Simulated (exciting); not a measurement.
Consider BeF2, space group P6_222.

```
F Be
1.0
     4.90000    0.00000    0.00000
    -2.45000    4.24352    0.00000
     0.00000    0.00000    5.38000
F Be
6 3
Direct
  0.42200 0.21100 0.16667
  0.21100 0.78900 0.83333
  0.78900 0.57800 0.50000
  0.57800 0.78900 0.16667
  0.78900 0.21100 0.83333
  0.21100 0.42200 0.50000
  0.00000 0.50000 0.66667
  0.50000 0.50000 0.33333
  0.50000 0.00000 0.00000
```

Absorber: atom 7, with 4 F at 1.55 Å (tetrahedral, site symmetry 222). Method: exciting, all-electron LAPW+lo, LDA, exchange and screened direct term (singlet BSE), 3×3×3 shifted k points, 38 conduction bands, |G+q| up to 3 bohr⁻¹, full RPA screening with nempty = 70, Lorentzian half width 0.45 eV.

Question: What does the Be K spectrum look like, and is there a bound core exciton?

Bound core exciton? Yes on this mesh: the first bright state (over 5 % of the brightest) lies at -1.45 eV from the Kohn–Sham onset and at -1.80 eV from the lowest bare transition of its own mesh; weaker or dark states reach down to -2.42 eV. Maxima (height): -1.4 eV (1.00).

Energy from the Kohn–Sham onset, core level to the lowest empty state found on the meshes used; Im ε in relative units:

```
E (eV)  Im ε
  -5.0  0.02
  -4.5  0.03
  -4.0  0.04
  -3.5  0.05
  -3.0  0.08
  -2.5  0.15
  -2.0  0.37
  -1.5  0.95
  -1.0  0.69
  -0.5  0.44
   0.0  0.32
   0.5  0.26
   1.0  0.19
   1.5  0.14
   2.0  0.12
   2.5  0.10
   3.0  0.10
   3.5  0.10
   4.0  0.10
   4.5  0.10
   5.0  0.09
   5.5  0.07
   6.0  0.07
   6.5  0.06
   7.0  0.07
   7.5  0.08
   8.0  0.07
   8.5  0.06
   9.0  0.05
   9.5  0.04
  10.0  0.04
  10.5  0.04
  11.0  0.04
  11.5  0.04
  12.0  0.05
  12.5  0.05
  13.0  0.04
  13.5  0.04
  14.0  0.04
  14.5  0.05
  15.0  0.05
  15.5  0.05
  16.0  0.04
  16.5  0.03
  17.0  0.03
  17.5  0.03
  18.0  0.03
  18.5  0.02
```

Binding energies aren't converged on 27 k points, and fine structure above the first lines is partly noise of the mesh. Exchange and the short-range direct term aren't converged in the kernel cutoff. The zero comes from the unshifted 3×3×3 ground-state mesh; it is exact only where the band minimum lies on that mesh. The Kohn–Sham onset, 102 eV, is no photon energy (tabulated edge of the element: 111.5 eV): the scale needs a rigid shift. No quasiparticle correction widens the gap or stretches the bands. Vibrations and energy-dependent lifetimes are left out. The structure is a published determination, not relaxed.

What the underlying runs cost (exciting, LDA, LAPW, BeF2, 9 atoms, k-mesh 3×3×3), all on 2 MPI ranks of Arm Neoverse V1, shared host:

| run | empty bands | wall time |
| --- | --- | --- |
| SCF | – | 2.6 min |
| core-level BSE | 38 | 26 min |

Each time is that of one step. Some steps read the files of earlier runs, which need not all be listed here.

[Banner, clock and machine lines of the logs are left out without a mark of their own.]

[Logs are printed without paths, hosts, clocks, repeated set-up lines and the standing remarks that a program may print on its own settings, such as how far it seeks lower states.]

[Hosts, paths, dates, database ids (printed as entryN), source tags and the programs' standing remarks are cut or masked in the printed files.]
